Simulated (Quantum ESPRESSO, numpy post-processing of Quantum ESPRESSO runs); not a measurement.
# Strain energy and volume change of a misfitting point defect in cubic K₂Pt

Before I trust a relaxed supercell with an impurity in it, I want to know what the elastic part of its energy should look like. That part lowers the solubility of the impurity, and the volume change that goes with it shifts the lattice parameter. I ask for both in cubic K₂Pt, for a chosen misfit, and I ask whether an isotropic continuum is good enough for a cubic crystal.

The space group Fm-3m and the three-atom primitive cell fix the antifluorite arrangement, with potassium on the tetrahedral sites. I treat the crystal as a hypothetical compound, since no measured sample enters. The starting structure for one or more of the runs came from the Materials Project.

| quantity | symbol | value | unit | origin |
| --- | --- | --- | --- | --- |
| elastic constant C₁₁ | $C_{11}$ | 30.40 | GPa | computed [1] |
| elastic constant C₁₂ | $C_{12}$ | 10.00 | GPa | computed [1] |
| elastic constant C₄₄ | $C_{44}$ | 6.600 | GPa | computed [1] |
| volume assigned to the defect: the mean volume per atom | $\Omega$ | 34.8 | Å³ | from the cell |
| linear misfit of that volume | $\delta$ | −0.04 | – | chosen condition |
| temperature | $T$ | 1200 | K | chosen condition |
| distance from the defect | $r$ | 10 | Å | chosen condition |

[1] Computed: Quantum ESPRESSO runs, post-processed, DFT PBEsol, scalar-relativistic, plane waves, PseudoDojo norm-conserving pseudopotentials.

Constants: 160.22 GPa per eV/Å³; $k_B$ = 8.6173×10⁻⁵ eV/K.

No particular impurity is meant by $\delta$. The minus sign says that the defect is too small for its site. Taking the mean atomic volume for $\Omega$ is a convention, because potassium and platinum sites need not be equally large. The elastic constants are computed to one decimal place in GPa; the zeros beyond it are only carried along in the arithmetic and claim no extra precision.

## Energy of a misfitting region

I let a region of volume $\Omega$ have the stress-free strain $\delta$ in every direction and give it the host's elastic constants. This is Eshelby's inclusion. It makes the problem linear with uniform coefficients, at the price of ignoring the impurity's own stiffness. With $\theta(\mathbf r)=1$ inside and 0 outside,

$$E=\tfrac12\int C_{ijkl}(\varepsilon_{ij}-\delta\,\theta\,\delta_{ij})(\varepsilon_{kl}-\delta\,\theta\,\delta_{kl})\,d^3r .$$

Here $\delta_{ij}$ is the unit tensor. Cubic symmetry gives $C_{ijkl}\delta_{kl}=3K\delta_{ij}$, so

$$E=\int\left[\tfrac12C_{ijkl}\varepsilon_{ij}\varepsilon_{kl}-3K\delta\,\theta\,\nabla\!\cdot\mathbf u+\tfrac92K\delta^2\theta^2\right]d^3r .$$

I take the medium as infinite and go to Fourier space, with $\mathbf k=k\mathbf n$ and $M_{ik}(\mathbf n)=C_{ijkl}n_jn_l$. Setting the derivative with respect to $\mathbf u^*(\mathbf k)$ to zero gives

$$k^2M\mathbf u=-3iK\delta\,k\,\theta(\mathbf k)\,\mathbf n,\qquad \mathbf u=-\frac{3iK\delta}{k}\,\theta(\mathbf k)\,\Gamma\mathbf n,\qquad \Gamma=M^{-1}.$$

At the minimum, the quadratic and linear terms together equal half the linear term. Hence

$$E=\tfrac12\int\frac{d^3k}{(2\pi)^3}\,B(\mathbf n)\,|\theta(\mathbf k)|^2,\qquad B(\mathbf n)=9K\delta^2-(3K\delta)^2\,\mathbf n\cdot\Gamma\cdot\mathbf n .$$

For an isotropic medium $M_{ik}=(K+G/3)n_in_k+G\delta_{ik}$. Then $M\mathbf n=(K+4G/3)\mathbf n$, and $B$ no longer depends on direction. Parseval's theorem gives $\int|\theta(\mathbf k)|^2d^3k/(2\pi)^3=\Omega$, so for any shape

$$E=\frac92K\delta^2\Omega\left(1-\frac{K}{K+4G/3}\right)=\frac{6KG\,\delta^2\,\Omega}{K+4G/3}.$$

## Moduli and energy

$$K=\frac{C_{11}+2C_{12}}{3}=\frac{30.40+2\times10.00}{3}=16.80\ \text{GPa}$$

A cubic crystal has the shear modulus $(C_{11}-C_{12})/2$ for two of the five independent shears and $C_{44}$ for the other three. Voigt averages these stiffnesses and Reuss averages their inverses:

$$G_V=\frac{C_{11}-C_{12}+3C_{44}}{5}=\frac{20.40+3\times6.600}{5}=8.040\ \text{GPa}$$

$$G_R=\frac{5(C_{11}-C_{12})C_{44}}{4C_{44}+3(C_{11}-C_{12})}=\frac{673.2}{87.60}=7.685\ \text{GPa}$$

The ratio of the two shear moduli, the Zener ratio, is 1 for an isotropic crystal. Here it is

$$A=\frac{2C_{44}}{C_{11}-C_{12}}=\frac{2\times6.600}{20.40}=0.647 .$$

With $K+4G_V/3=27.52$ GPa and $K+4G_R/3=27.05$ GPa, and 160.22 GPa to one eV/Å³,

$$E_V=\frac{6\times16.80\times8.040\times(-0.04)^2\times34.8}{27.52\times160.22}=0.0102\ \text{eV}$$

$$E_R=\frac{6\times16.80\times7.685\times(-0.04)^2\times34.8}{27.05\times160.22}=0.00995\ \text{eV}$$

## Volume change and displacement

In a finite crystal with free surfaces the volume integral of the stress vanishes, as integration by parts of the equilibrium condition shows. Its trace is $\int3K(\nabla\!\cdot\mathbf u-3\delta\theta)\,d^3r=0$, which holds for the cubic crystal too. Therefore

$$\Delta V=3\delta\Omega=3\times(-0.04)\times34.8=-4.18\ \text{Å}^3 .$$

In the infinite isotropic medium, the solution for $\mathbf u(\mathbf k)$ gives $\nabla\!\cdot\mathbf u=3\delta\theta K/(K+4G/3)$. Only this share of $\Delta V$ appears at the surface of the region; free outer surfaces supply the rest. For a sphere, Gauss's theorem then gives

$$u(r)=\frac{\Delta V}{4\pi r^2}\,\frac{K}{K+4G_V/3}=\frac{-4.18\times16.80}{1257\times27.52}=-0.0020\ \text{Å}\quad\text{at }r=10\ \text{Å}.$$

## Effect on solubility

If all other terms stay fixed, the elastic energy multiplies the dilute solubility by

$$f=e^{-E_V/k_BT}=\exp\left(-\frac{0.0102}{8.6173\times10^{-5}\times1200}\right)=0.906 .$$

This is a formal value. The elastic constants belong to 0 K, and nothing here shows that the solid would survive at the chosen temperature.

## Putting the cubic crystal back

For a wide, thin plate, $\theta(\mathbf k)$ is concentrated along the plate normal, and $E=\tfrac12B(\mathbf n)\Omega$. Along the three symmetry directions $\mathbf n$ is an eigenvector of $M$, with the longitudinal modulus $L$ as eigenvalue:

$$L_{100}=C_{11},\quad L_{110}=\frac{C_{11}+C_{12}+2C_{44}}2,\quad L_{111}=\frac{C_{11}+2C_{12}+4C_{44}}3 .$$

I put each into $E=\tfrac92K\delta^2\Omega(1-K/L)$ and convert to eV.

Energy for a thin plate normal to n, ½B(n)Ω, along three directions (from the longitudinal moduli along these directions):

| n | E (eV) |
| --- | --- |
| [100] | 0.0118 |
| [110] | 0.00980 |
| [111] | 0.00903 |

The plate costs least when its normal is the soft direction ⟨111⟩, and about 30 % more along [100].

A sphere has no preferred direction, so its energy is $\tfrac12\Omega\langle B\rangle$. To find this average numerically, I form $M(\mathbf n)$ on a grid of directions, invert it, evaluate $B$, and average with equal weight per solid angle, refining the grid until the printed figures stand.

| quantity | this estimate | held against | unit | estimate less reference |
| --- | --- | --- | --- | --- |
| energy with the Voigt modulus | 0.0102 | 0.0101 (a) | eV | +1.0×10⁻⁴ (+1.0 %) |
| energy with the Reuss modulus | 0.00995 | 0.0101 (a) | eV | −1.5×10⁻⁴ (−1.5 %) |

(a) Numerical average of B(n) over all directions with the cubic constants.

The Voigt estimate cannot lie below the average: $\mathbf n\cdot\Gamma\cdot\mathbf n$ is at least $1/(\mathbf n\cdot M\cdot\mathbf n)$, the mean of an inverse is at least the inverse of the mean, and the mean of $\mathbf n\cdot M\cdot\mathbf n$ over all directions is $K+4G_V/3$. The Reuss estimate comes out below the average, by more than rounding allows. Averaging inverses gives extra weight to the soft shear $C_{44}$, which makes $G_R$ smaller than $G_V$; that this takes the energy below the average is a numerical result here, not a bound I have derived. The differences in the table are taken between rounded energies, and the rounding is not small beside them. They therefore give the sign of each deviation but only its rough size, and they do not tell which of the two estimates is closer. Both sides use the same elastic constants and the same continuum, so the comparison tests only the replacement of the cubic crystal by an isotropic one.

## What I would trust

For a spherical defect, either isotropic average gives the energy of the cubic continuum to within about 2 %, and I can ignore the anisotropy. For a flat cluster I cannot.

The impurity's stiffness matters much more. Around a sphere in the isotropic medium $\nabla\!\cdot\mathbf u=0$, so the host is only sheared, and the $K$ in the energy formula is really that of the region. Letting it grow without limit gives $6G\delta^2\Omega$, about 1.6 times my estimate; a very soft impurity would cost almost nothing.

The misfit enters squared, so a change of $\delta$ from −0.04 to −0.05 raises the energy by somewhat more than half. An error of some 10 % in all the computed elastic constants, which I would allow at this level, moves it by the same 10 %. Anharmonicity also counts at a misfit of several per cent, and linear elasticity is only a rough guide at the size of one atom.

I therefore expect an elastic term of about 0.01 eV and a contraction of about 4 Å³ per defect. A supercell energy far from this would not by itself be wrong, because bonding and charge terms add to the elastic one.

The neighbouring quantity I would take next is the change of lattice parameter with defect concentration. In the dilute limit, and as long as the region has the host's elastic constants, it follows from $3\delta\Omega$ alone, so it would test the assigned misfit and volume separately from the energy.

Wall times in the study that this comes from, which may hold more runs than are used here (Quantum ESPRESSO's pw.x, PBEsol, K2Pt, 3 atoms, cutoff 84 Ry), all on 4 MPI ranks of Arm Neoverse V1, shared host:

| run | k-mesh | runs | wall time |
| --- | --- | --- | --- |
| cell relaxation | 6×6×6 | 1 | 2.4 min |
| SCF | 4×4×4 | 4 | 11 to 20 s each |
| bands at fixed density | – | 6 | 8.7 to 8.9 s each |
| relaxation of atoms | 4×4×4 | 2 | 1.8 min each |

Each time is that of one step. Some steps read the files of earlier runs, which need not all be listed here.

[This study's Quantum ESPRESSO runs used version 7.5.]
